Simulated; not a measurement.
# Re (Fm-3m, 1 atom in the cell): vibrational entropy S against temperature, fitted and tested on a withheld row

This is not the structure that Re takes at ambient pressure and room temperature (hexagonal, No. 194); it is a model or a phase of other conditions.

System: Re (Fm-3m, 1 atom in the cell), 1 Re in the cell. Cell as run: a = 2.744, b = 2.744, c = 2.744 Å, angles 60.0, 60.0, 60.0°, 1 atoms. From the study “Re (Fm-3m, 1 atom in the cell): from the cell to its phonons”.

Method: DFT PBEsol, scalar-relativistic, plane waves, PAW; PAW set soft_1. Settings shared by all rows: cutoff 420 eV, 20×20×20 k-mesh, 4×4×4 q-mesh, Methfessel-Paxton occupations, smearing width 0.2 eV, PAW set soft 1. Spin-orbit coupling is left out, which can matter for the heavy elements here. These are harmonic frequencies at zero temperature: anharmonic shifts, linewidths and thermal expansion are left out.

Harmonic thermodynamic functions per atom, from the density of states. Interpolated from a 4×4×4 q mesh.

Computed values, one withheld:

```tsv
temperature (K)	vibrational entropy S (J/mol-atom/K)
0	0.00
50	3.68
100	13.70
200	28.54
300	38.16
400	45.16
500	50.64
600	55.14
700	?
800	62.28
900	65.20
1000	67.82
```

Q: Fit the rows given and predict the vibrational entropy S at temperature = 700 K.

**Law.** At high temperature the harmonic entropy is S = 3R [ln(T/θ₀) + 1] + b/T², with kθ₀ the geometric mean of ħω, so S − 3R ln T is a straight line in 1/T² (3R = 24.943 J/(mol K), T in K). Only rows from 300 K up are used. In symbols, S − 3R ln T = c0 + c1 (10⁴/T²), with vibrational entropy S in J/mol-atom/K.

**Fit.** Least squares on 7 rows: the means are 0.0399084 for 10⁴/T² and -104.373 for S − 3R ln T; the sums about the means are Sxx = 0.00797109 and Sxy = 0.0292541. So c1 = Sxy/Sxx = 3.67 and c0 = -104.373 − c1 × 0.0399084 = -104.519.

```tsv
temperature (K)	10⁴/T²	S − 3R ln T	computed	fit	computed − fit
300	0.11111	-104.1117	38.16	38.161	-0.001
400	0.0625	-104.2875	45.16	45.158	0.002
500	0.04	-104.3735	50.64	50.641	-0.001
600	0.027778	-104.4212	55.14	55.144	-0.004
800	0.015625	-104.4569	62.28	62.275	0.005
900	0.012346	-104.4749	65.20	65.201	-0.001
1000	0.01	-104.4829	67.82	67.821	-0.001
```

The intercept is 3R (1 − ln θ₀), so θ₀ = exp(1 − c0/3R) = 180 K, or 125 cm⁻¹.

**Prediction.** At temperature = 700 K, 10⁴/T² = 0.020408, the fit gives S − 3R ln T = -104.4441, so the law predicts 58.962 J/mol-atom/K. The computed value is 58.96 J/mol-atom/K, within one unit of its last digit of the prediction. The row lies between fitted rows, so this is an interpolation.

Cost of the run (DFPT phonons, PBEsol, Re, 1 atom, k-mesh 20×20×20, cutoff 420 eV, q-mesh 4×4×4): 2.2 min of wall time on 4 threads of Arm Neoverse V1, shared host.

[Logs are printed without paths, hosts, clocks, repeated set-up lines and the standing remarks that a program may print on its own settings, such as how far it seeks lower states.]

[Hosts, paths, dates, database ids (printed as entryN), source tags and the programs' standing remarks are cut or masked in the printed files.]
